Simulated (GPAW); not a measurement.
BN (R3m), treated twice.

```xyz
2
Lattice="1.2511 0.7223 3.3729 -1.2511 0.7223 3.3729 0.0000 -1.4447 3.3729" Properties=species:S:1:pos:R:3 pbc="T T T"
B     0.0000    0.0000   10.1155
N     0.0000    0.0000    3.3672
```

The cell and positions are those that the Materials Project relaxed with its own functionals (PBE, PBE+U or r2SCAN), kept fixed. This is not the form that BN usually takes at ambient conditions.

The first (GPAW, G0W0 on LDA, PAW, 8×8×8 mesh, 76 bands, screening to 150 eV, Godby-Needs plasmon pole) moved the gap on the mesh from 4.11 eV to 5.76 eV.

Q: What gap does the second give (GPAW, G0W0 on LDA, PAW, 8×8×8 mesh, 76 bands, screening to 150 eV, full frequency, Hilbert transform)?

5.80 eV, that is +0.03 eV from the first. These two treatments agree here; that need not hold for other pole counts or grids.

These stock PAW sets were not made for GW.

Measured cost of this study's runs, whether or not they are used above (GPAW, LDA, BN, 2 atoms, cutoff 600 eV), all on 8 MPI ranks of Arm Neoverse V1, shared host:

| run | k-mesh | bands | screening cutoff | frequencies | wall time |
| --- | --- | --- | --- | --- | --- |
| SCF | 10×10×10 | – | – | – | 11 s |
| states at fixed density | 8×8×8 | 86 | – | – | 13 s |
| G0W0 | 8×8×8 | 76 | 150 eV | plasmon pole | 5.8 min |
| G0W0 | 8×8×8 | 76 | 150 eV | full frequency | 8.4 min |

Each time is that of one step. Some steps read the files of earlier runs, which need not all be listed here.

[Paths, hosts, dates, memory and timing lines, banners, echoed tables and standing remarks are left out of the program output.]

[Logs are printed without paths, hosts, clocks, repeated set-up lines and the standing remarks that a program may print on its own settings, such as how far it seeks lower states.]

[Runs of the session that timed out or met a known fault of the program may be left out.]

[Hosts, paths, dates, database ids (printed as entryN), source tags and the programs' standing remarks are cut or masked in the printed files.]
